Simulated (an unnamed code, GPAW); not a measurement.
# Accuracy in the optics of CrTe2 (model structure)

Settings are changed, step by step, from a base run on CrTe2 (model structure). The structure is a model built here, which may or may not match a known phase. The cell is first relaxed with the unnamed code.

Method: DFT, LDA, plane-wave PAW (GPAW data sets), scalar-relativistic, RPA, optical limit, in GPAW 26.7.0.

## Step 1: The structure

The cell holds 3 atoms: 2 Te and 1 Cr. Cell: a = 3.830 Å, b = 3.830 Å, c = 29.995 Å, α = 90.0°, β = 90.0°, γ = 120.0°. All Se replaced by Te in a single layer of CrSe2. Vacuum lies along c. The height across the vacuum is the one that the program set for its solve, not the one typed.

Coordinates:

```cif
data_structure
_symmetry_space_group_name_H-M 'P 1'
_symmetry_Int_Tables_number 1
_cell_length_a 3.8297
_cell_length_b 3.8297
_cell_length_c 29.9951
_cell_angle_alpha 90.000
_cell_angle_beta 90.000
_cell_angle_gamma 120.000
_cell_volume 380.98
loop_
_atom_site_label
_atom_site_type_symbol
_atom_site_fract_x
_atom_site_fract_y
_atom_site_fract_z
_atom_site_occupancy
Te1 Te 0.00000 0.00000 0.36591 1
Te2 Te 0.66667 0.33333 0.26264 1
Cr3 Cr 0.33333 0.66667 0.31428 1
```

## Step 2: Relaxation

Spectra hang on bond lengths, so the cell is first brought to its minimum.

This step: DFT, LDA, plane-wave PAW, default files, scalar-relativistic, relaxation (unnamed code).

Input file input.yaml:

```yaml
crystal:
  lattice:
    - [3.8296735378, 0.0, 0.0]
    - [-1.9148367689, 3.3165945719, 0.0]
    - [0.0, 0.0, 18.85359552]
  atoms:
    - { symbol: Te, position: [0.0, 0.0, 0.5821473] }
    - { symbol: Te, position: [0.6666666667, 0.3333333333, 0.4178527] }
    - { symbol: Cr, position: [0.3333333333, 0.6666666667, 0.5], spin: 3.0 }
  periodic: [true, true, false]
magnetization:
  spin_polarized: true
kpoints:
  mp_grid: { grid: [7, 7, 1] }
scf:
  occupations: { method: fermi_dirac, width: 0.05 }
hamiltonian:
  xc: lda
output:
  forces: true
  stress: true
  write_density: true
  write_potential: true
  elf: true
  volumetric_format: npy
relax:
  f_tol: 0.02
  max_steps: 50
  cell: {}
```

Started as:

```sh
$ dft run input.yaml --threads 1 --pin off --max-ram 4096MiB --backend cpu --events-out ev --progress --plain --runs-dir out
```

Numbers of over 12 decimals in the logs are rounded to 6 here.

The log of the run:

```text
[...]
cell:  # Å, volume = 335.6041 Å³
    - [3.594374, 0, 0]
    - [-1.797187, 3.112819, 0]
    - [0, 0, 29.995088]
  atoms:
    - { symbol: Te, position: [1.3088427267205414e-18, 0, 0.368170] }
    - { symbol: Te, position: [0.666667, 0.333333, 0.260386] }
    - { symbol: Cr, position: [0.333333, 0.666667, 0.314278] }
[key lines of the parts left out:]
SCF converged after 10 iterations
Magnetization: 2.3254 μB (24.1627 up, 21.8373 down)
Free energy (F): -16977.401774 eV
Fermi energy:    -5.171878 eV
P = ½ c Tr σ = 0.0012 N/m
```

Wall time 62 s (1 thread of Arm Neoverse V2, shared host); peak memory 0.64 GiB.

With the open boundary the program solves in a cell lengthened to 30.0 Å along the normal; volumes below are of that cell.

Step by step:

```
step  energy less that of the first step (eV)  largest force component (eV/Å)  volume (Å³)
   1                                   0.0000                          0.3262       380.98
   2                                  -0.1648                          0.4194       349.25
   3                                  -0.1716                          0.3050       321.62
   4                                  -0.2046                          0.0313       335.82
   5                                  -0.2047                          0.0063       335.60
  6*                                  -0.2025                          0.0065       335.60
```

Relaxation steps marked * repeat the geometry before them on a plane-wave basis chosen anew for their cell, so energy and pressure can jump there.

The run keeps the 12 symmetry operations that it works with, so distortions that break them were not tested.

```csv
cell as run,before,after,change
a (Å),3.830,3.594,-6.1 %
b (Å),3.830,3.594,-6.1 %
```

The atoms that moved most (Å, along periodic axes as changes of fractional coordinates times the final cell, across vacuum about the mean position):

| atom | dx | dy | dz | length |
| --- | --- | --- | --- | --- |
| Te2 | 0.000 | 0.000 | -0.068 | 0.068 |
| Te1 | 0.000 | 0.000 | 0.068 | 0.068 |

The relaxed structure:

```xyz
3
Lattice="3.5944 0.0000 0.0000 -1.7972 3.1128 0.0000 0.0000 0.0000 29.9951" Properties=species:S:1:pos:R:3
Te    0.0000    0.0000   11.0433
Te    1.7972    1.0376    7.8103
Cr    0.0000    2.0752    9.4268
```

The relaxation ends with a largest force component of 0.0065 eV/Å.

## Step 3: Ground state

First the ground state: is it a metal or has it a gap?

This step: DFT, LDA, plane-wave PAW (GPAW data sets), scalar-relativistic, ground state (GPAW 26.7.0).

The cell differs from the one that the last finished run ended in (c 29.995 → 18.854 Å).

Input file gs.py:

```python
from ase import Atoms
from ase.dft.bandgap import bandgap
from gpaw import GPAW, PW, FermiDirac

atoms = Atoms(['Te', 'Te', 'Cr'],
              cell=[[3.594373879423, 0.000000000000, 0.000000000000],
                    [-1.797186939712, 3.112819090280, 0.000000000000],
                    [0.000000000000, 0.000000000000, 18.853595520000]],
              scaled_positions=[[0.000000000000, 1.000000000000, 0.585739297800],
                                [0.666666666667, 0.333333333333, 0.414260702200],
                                [0.333333333333, 0.666666666667, 0.500000000000]],
              pbc=[True, True, False])
atoms.set_initial_magnetic_moments([0.0, 0.0, 3.0])
atoms.calc = GPAW(mode=PW(400), xc='LDA', kpts={'size': (7, 7, 1), 'gamma': True},
                  occupations=FermiDirac(0.05), maxiter=150, txt='gs.txt')
print('energy (eV)', atoms.get_potential_energy())
print('Fermi level (eV)', atoms.calc.get_fermi_level())
print('valence electrons', atoms.calc.get_number_of_electrons())
print('gap (eV)', bandgap(atoms.calc, output=None)[0])
print('direct gap (eV)', bandgap(atoms.calc, direct=True, output=None)[0])
print('moments', atoms.get_magnetic_moments().round(3).tolist())
atoms.calc.write('gs.gpw')
```

Started as:

```sh
$ OMP_NUM_THREADS=1 python gs.py
```

The log of the run:

```text
__  _  _
 | _ |_)|_||  |
 |__||  | ||/\| - 26.7.0

Versions:
  Python: 3.12.14
  ASE:    3.29.0
  Numpy:  2.5.5
  Scipy:  1.18.1
  Libxc:  7.0.0

Input parameters:
  mode=PW(ecut=400.0),
  kpts=MonkhorstPack(size=(7, 7, 1), gamma=True),
  maxiter=150,
  occupations=Occupations(name='fermi-dirac', width=0.05, fixmagmom=False),
  xc=XC(name='LDA')

Diagonalizing LCAO Hamiltonian
Converting LCAO to pw mode

         Te

[...]
|         14 |         3.826 |     0.000 |         3.824 |     0.000 |
|        ... |               |           |               |           |
|         16 |         5.146 |     0.000 |         5.276 |     0.000 |

No gap
No difference between direct/indirect transitions
vacuum-level: 4.158  # V

--- standard output ---
energy (eV) -18.279538
Fermi level (eV) -1.048806
valence electrons 18.0
gap (eV) 0.0
direct gap (eV) 0.0
moments [-0.104, -0.104, 2.365]
[key lines of the parts left out:]
Converged in 20 steps
Free energy:     -18.287663
dipole moment: (-6.407351, -14.101934, -0.000438)  # |e|*Ang
```

Read-outs, printed or worked out from the files:

- energy: -18.28 eV
- Fermi energy: -1.049 eV
- electrons: 18
- site moments: -0.104, -0.104, 2.365 μB

There are states at the Fermi level within the smearing, so the occupations stay smeared and the carriers get a Drude term.

## Step 4: Bands for the response

The response needs many more empty bands than the density does.

This step: DFT, LDA, plane-wave PAW (GPAW data sets), scalar-relativistic, bands at fixed density (GPAW 26.7.0).

Input file nscf.py:

```python
from ase.dft.bandgap import bandgap
from gpaw import GPAW, FermiDirac

calc = GPAW('gs.gpw').fixed_density(kpts={'size': (30, 30, 1), 'gamma': True}, nbands=51, convergence={'bands': 45},
                                    occupations=FermiDirac(0.05), txt='nscf.txt')
print('gap (eV)', bandgap(calc, output=None)[0])
print('direct gap (eV)', bandgap(calc, direct=True, output=None)[0])
print('top band over the Fermi level (eV)', min(calc.get_eigenvalues(kpt=k)[44] for k in range(len(calc.get_ibz_k_points()))) - calc.get_fermi_level())
calc.write('full.gpw', mode='all')
```

Started as:

```sh
$ OMP_NUM_THREADS=1 python nscf.py
```

The log of the run:

```text
Diagonalizing LCAO Hamiltonian
Converting LCAO to pw mode
convergence criteria:
- Maximum integral of absolute [eigenst]ate change: 4e-08 eV^2 / valence electron
maximum number of iterations: 150

SCF iterations
|iter     |      energy | eigst |  dens |  magmom |
|iter:   1||             | +3.54 |       |  +2.3258|
|iter:   2||             | +2.25 |       |  +2.3258|
|iter:   3||             | +1.53 |       |  +2.3258|
[...]
|iter:  15||             | -6.80 |       |  +2.3258|
|iter:  16||             | -7.18 |       |  +2.3258|
|iter:  17||             | -7.43c|       |  +2.3258|
SCF steps: 17
  __  _  _
 | _ |_)|_||  |
 |__||  | ||/\| - 26.7.0

Versions:
  Python: 3.12.14
  ASE:    3.29.0
  Numpy:  2.5.5
  Scipy:  1.18.1
  Libxc:  7.0.0

Input parameters:
  mode=PW(ecut=400.0),
  convergence={'bands': 45},
  gpts=array([18, 18, 90]),
  kpts=MonkhorstPack(size=(30, 30, 1), gamma=True),
  maxiter=150,
  nbands=51,
  occupations=Occupations(name='fermi-dirac', width=0.05, fixmagmom=False),
  parallel={},
  xc=XC(name='LDA')

--- standard output ---
gap (eV) 0.0
direct gap (eV) 0.0
top band over the Fermi level (eV) 15.611669
```

## Step 5: Dielectric function, RPA

Local fields let the induced charge screen the field inside the cell, which as a rule lowers ε, most along directions where the density is uneven.

This step: DFT, LDA, plane-wave PAW (GPAW data sets), scalar-relativistic, RPA, optical limit (GPAW 26.7.0).

Input file df.py:

```python
from gpaw.response.df import DielectricFunction

df = DielectricFunction('full.gpw', frequencies={'type': 'nonlinear', 'domega0': 0.03, 'omega2': 8},
                        ecut=80,
                        eta=0.2,
                        nbands=45,
                        truncation='2D',
                        rate=0.05,
                        txt='df.txt')
for direction in ['x', 'z']:
    df.get_polarizability(xc='RPA', direction=direction, filename=f'df_{direction}.csv')
```

Started as:

```sh
$ OMP_NUM_THREADS=1 python df.py
```

The log of the run:

```text
Using integrator: PointIntegrator
NonLinearFrequencyDescriptor(from 0.000 to 31.481 eV, 400 points)
Nonperiodic BCs:  [False False  True]
Using integrator: PointIntegrator
NonLinearFrequencyDescriptor(from 0.000 to 31.481 eV, 400 points)
Nonperiodic BCs:  [False False  True]
Using integrator: PointIntegrator

Calculating chi0 body with:
    Ground state adapter containing:
    Number of spins: 2
    Number of kpoints: 900
    Number of irreducible kpoints: 91
    Number of completely occupied states: 6
    Number of partially occupied states: 11

[...]
Integral kind: spectral function wings

Calculating drude chi0 with:
    Number of frequency points:400
    Plasma frequency decay rate: 0.05 eV

    Ground state adapter containing:
    Number of spins: 2
    Number of kpoints: 900
    Number of irreducible kpoints: 91
    Number of completely occupied states: 6
    Number of partially occupied states: 11

Symmetries of q_c:
    Direct symmetries (Uq -> q): 6
    Indirect symmetries (TUq -> q): 6
In total 12 allowed symmetries.

91 groups of equivalent kpoints. 89.888889% reduction.

Integral kind: intraband
Plasma frequency:
[[1.95-0.j 0.  -0.j 0.  +0.j]
 [0.  -0.j 1.95-0.j 0.  +0.j]
 [0.  +0.j 0.  +0.j 0.04-0.j]]
```

Numbers from this step:

| Item | Value |
| --- | --- |
| strongest absorbance peak | 15.04 eV |
| peak absorbance | 14.01 % |

The absorbance of the free sheet, E ∥ x has structure finer than the step of the table below, so its rows give means over 0.5 eV, whole bins alone (the curve runs from 0.305 to 15.5 eV). Peaks (eV: height): 2.43: 11.7, 8.39: 11.9, 15.05: 14.0.

The absorbance of the free sheet, E ∥ x by photon energy; means over each step:

```
photon energy (eV)  absorbance of the free sheet, E ∥ x (%)
               1.0                                     6.70
               1.5                                     6.66
               2.0                                     8.05
               2.5                                     11.4
               3.0                                     10.2
               3.5                                     10.1
               4.0                                     9.89
               4.5                                     9.49
               5.0                                     8.66
               5.5                                     6.79
               6.0                                     6.83
               6.5                                     8.39
               7.0                                     9.73
               7.5                                     10.3
               8.0                                     11.1
               8.5                                     11.7
               9.0                                     11.0
               9.5                                     10.5
              10.0                                     9.69
              10.5                                     8.39
              11.0                                     7.61
              11.5                                     7.14
              12.0                                     7.16
              12.5                                     7.65
              13.0                                     8.05
              13.5                                     8.91
              14.0                                     10.6
              14.5                                     12.3
              15.0                                     13.8
```

## Step 6: Tetrahedron sum

Tetrahedron integration interpolates energies linearly between mesh points.

Edit df.py of step 5 so:

```diff
@@ -7,5 +7,6 @@
                         truncation='2D',
+                        integrationmode='tetrahedron integration',
                         rate=0.05,
                         txt='df.txt')
-for direction in ['x', 'z']:
+for direction in ['x']:
     df.get_polarizability(xc='RPA', direction=direction, filename=f'df_{direction}.csv')
```

Started as:

```sh
$ OMP_NUM_THREADS=1 python df.py
```

The log of the run:

```text
Using integrator: TetrahedronIntegrator
NonLinearFrequencyDescriptor(from 0.000 to 31.481 eV, 400 points)
Nonperiodic BCs:  [False False  True]
Using integrator: TetrahedronIntegrator
NonLinearFrequencyDescriptor(from 0.000 to 31.481 eV, 400 points)
Nonperiodic BCs:  [False False  True]
Using integrator: TetrahedronIntegrator

Calculating chi0 body with:
    Ground state adapter containing:
    Number of spins: 2
    Number of kpoints: 900
    Number of irreducible kpoints: 91
    Number of completely occupied states: 6
    Number of partially occupied states: 11

[...]
In total 12 allowed symmetries.

91 groups of equivalent kpoints. 89.888889% reduction.

Calculating drude chi0 with:
    Number of frequency points:400
    Plasma frequency decay rate: 0.05 eV

    Ground state adapter containing:
    Number of spins: 2
    Number of kpoints: 900
    Number of irreducible kpoints: 91
    Number of completely occupied states: 6
    Number of partially occupied states: 11

Symmetries of q_c:
    Direct symmetries (Uq -> q): 6
    Indirect symmetries (TUq -> q): 6
In total 12 allowed symmetries.

91 groups of equivalent kpoints. 89.888889% reduction.

Plasma frequency:
[[1.98-0.j 0.  -0.j 0.  +0.j]
 [0.  -0.j 1.98-0.j 0.  +0.j]
 [0.  -0.j 0.  +0.j 0.04+0.j]]
```

This step gave:

- peak absorbance: 13.66 %

The tetrahedron sum gives smoother curves; where it departs from the point sum, at least one of the two isn't converged on this mesh.

The absorbance of the free sheet has structure finer than the step of the table below, so its rows give means over 0.5 eV, whole bins alone (the curve runs from 0.305 to 15.5 eV). Peaks (eV: height): base run 2.43: 11.7, 8.39: 11.9, 15.05: 14.0; tetrahedron sum 2.43: 11.7, 8.39: 11.9, 15.05: 13.7.

The runs together. Absorbance of the free sheet against photon energy; means over each step:

| photon energy (eV) | base run (%) | tetrahedron sum (%) |
| --- | --- | --- |
| 1.0 | 6.70 | 6.71 |
| 1.5 | 6.66 | 6.97 |
| 2.0 | 8.05 | 8.10 |
| 2.5 | 11.4 | 11.4 |
| 3.0 | 10.2 | 10.3 |
| 3.5 | 10.1 | 10.2 |
| 4.0 | 9.89 | 9.97 |
| 4.5 | 9.49 | 9.53 |
| 5.0 | 8.66 | 8.72 |
| 5.5 | 6.79 | 6.84 |
| 6.0 | 6.83 | 6.86 |
| 6.5 | 8.39 | 8.34 |
| 7.0 | 9.73 | 9.56 |
| 7.5 | 10.3 | 10.2 |
| 8.0 | 11.1 | 11.1 |
| 8.5 | 11.7 | 11.8 |
| 9.0 | 11.0 | 11.2 |
| 9.5 | 10.5 | 10.5 |
| 10.0 | 9.69 | 9.60 |
| 10.5 | 8.39 | 8.30 |
| 11.0 | 7.61 | 7.65 |
| 11.5 | 7.14 | 7.17 |
| 12.0 | 7.16 | 7.24 |
| 12.5 | 7.65 | 7.65 |
| 13.0 | 8.05 | 8.08 |
| 13.5 | 8.91 | 8.92 |
| 14.0 | 10.6 | 10.6 |
| 14.5 | 12.3 | 12.2 |
| 15.0 | 13.8 | 13.5 |

## Step 7: Broadening, 0.3 eV

Only the lines' width or shape changes, not the transitions.

Edit df.py of step 6 so:

```diff
@@ -4,6 +4,5 @@
                         ecut=80,
-                        eta=0.2,
+                        eta=0.3,
                         nbands=45,
                         truncation='2D',
-                        integrationmode='tetrahedron integration',
                         rate=0.05,
```

Started as:

```sh
$ OMP_NUM_THREADS=1 python df.py
```

The log of the run:

```text
Using integrator: PointIntegrator
NonLinearFrequencyDescriptor(from 0.000 to 31.481 eV, 400 points)
Nonperiodic BCs:  [False False  True]
Using integrator: PointIntegrator
NonLinearFrequencyDescriptor(from 0.000 to 31.481 eV, 400 points)
Nonperiodic BCs:  [False False  True]
Using integrator: PointIntegrator

Calculating chi0 body with:
    Ground state adapter containing:
    Number of spins: 2
    Number of kpoints: 900
    Number of irreducible kpoints: 91
    Number of completely occupied states: 6
    Number of partially occupied states: 11

[...]
Integral kind: spectral function wings

Calculating drude chi0 with:
    Number of frequency points:400
    Plasma frequency decay rate: 0.05 eV

    Ground state adapter containing:
    Number of spins: 2
    Number of kpoints: 900
    Number of irreducible kpoints: 91
    Number of completely occupied states: 6
    Number of partially occupied states: 11

Symmetries of q_c:
    Direct symmetries (Uq -> q): 6
    Indirect symmetries (TUq -> q): 6
In total 12 allowed symmetries.

91 groups of equivalent kpoints. 89.888889% reduction.

Integral kind: intraband
Plasma frequency:
[[1.95-0.j 0.  -0.j 0.  +0.j]
 [0.  -0.j 1.95-0.j 0.  +0.j]
 [0.  +0.j 0.  +0.j 0.04-0.j]]
```

Read-outs, printed or worked out from the files:

- strongest absorbance peak: 15.03 eV
- peak absorbance: 13.30 %

The absorbance of the free sheet has structure finer than the step of the table below, so its rows give means over 0.5 eV, whole bins alone (the curve runs from 0.305 to 15.5 eV). Peaks (eV: height): base run 2.43: 11.7, 8.39: 11.9, 15.05: 14.0; broadening, 0.3 eV 2.51: 10.8, 8.39: 11.5, 15.05: 13.3.

The runs together. The absorbance of the free sheet by photon energy; means over each step:

```csv
photon energy (eV),base run (%),"broadening, 0.3 eV (%)"
1.0,6.70,5.90
1.5,6.66,6.57
2.0,8.05,7.98
2.5,11.4,10.6
3.0,10.2,10.1
3.5,10.1,9.97
4.0,9.89,9.75
4.5,9.49,9.40
5.0,8.66,8.60
5.5,6.79,7.15
6.0,6.83,7.14
6.5,8.39,8.39
7.0,9.73,9.58
7.5,10.3,10.2
8.0,11.1,10.9
8.5,11.7,11.4
9.0,11.0,10.9
9.5,10.5,10.4
10.0,9.69,9.62
10.5,8.39,8.50
11.0,7.61,7.76
11.5,7.14,7.32
12.0,7.16,7.34
12.5,7.65,7.72
13.0,8.05,8.16
13.5,8.91,9.01
14.0,10.6,10.5
14.5,12.3,12.0
15.0,13.8,13.1
```

(Continued in part 2 of 2.)

[Machine, clock and banner lines and Python warnings are left out of the logs.]

[Logs are printed without paths, hosts, clocks, repeated set-up lines and the standing remarks that a program may print on its own settings, such as how far it seeks lower states.]

[Hosts, paths, dates, database ids (printed as entryN), source tags and the programs' standing remarks are cut or masked in the printed files.]
